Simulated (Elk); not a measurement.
## BaF2 (Fm-3m): ε∞ against volume

The cell of BaF2 (Fm-3m) is scaled evenly and the response computed anew at each volume, on one mesh. The atoms keep their fractional positions.

Cell: a, b, c = 4.384, 4.384, 4.384 Å (primitive vectors), 3 atoms.

Method: Elk 11.2.3 (patched build), LDA, independent particles, k-mesh 9×9×9, Lorentzian half width 0.15 eV.

Launch of the response step: `OMP_NUM_THREADS=4 elk`. The series took 2.2 min in all, its band step included, on 4 threads of Arm Neoverse N1, on a shared host.

| V/V₀ | V (Å³, primitive cell) | ε∞ |
| --- | --- | --- |
| 0.94 | 56.01 | 2.5892 |
| 0.96 | 57.20 | 2.5654 |
| 0.98 | 58.39 | ? |
| 1.00 | 59.58 | 2.5204 |
| 1.02 | 60.78 | 2.4991 |
| 1.04 | 61.97 | 2.4786 |
| 1.06 | 63.16 | 2.4589 |

For small changes the quantity should be close to linear in ln V.

Working, on the rows shown:

| x = ln(V/V₀) | y = ε∞ |
| --- | --- |
| -0.0618754 | 2.5892 |
| -0.040822 | 2.5654 |
| 0 | 2.5204 |
| 0.0198026 | 2.4991 |
| 0.0392207 | 2.4786 |
| 0.0582689 | 2.4589 |

Means: x̄ = 0.0024325, ȳ = 2.5186. Σ(x − x̄)(y − ȳ) = -0.01171, Σ(x − x̄)² = 0.01079. Slope = -0.01171 / 0.01079 = -1.086; intercept = ȳ − slope · x̄ = 2.5212. The line misses the rows shown by at most 0.00094.

What does the fit predict for the withheld row, and how well does it do?

At x = -0.020203 the line gives y = 2.5432. The run gave 2.5425, so the interpolation is off by 0.00068, 0.5 % of the range in the table.

Between the rows on either side of x = 0 the slope is (2.4991 − 2.5425) / (0.019803 − (-0.020203)) = -1.085. So d ln ε∞/d ln V = -0.43 at V₀: ε∞ rises under slight compression. Fixed polarisabilities with Lorentz local fields (Clausius-Mossotti) would give −(ε − 1)(ε + 2)/3ε = -0.91, so the polarisability itself falls as the cell is compressed. Excitons are left out and so are local fields; LDA gaps are as a rule too small. The values come from a sum over the points of one k-mesh and carry its error, which grows as the direct gap shrinks. Spin-orbit coupling is left out.
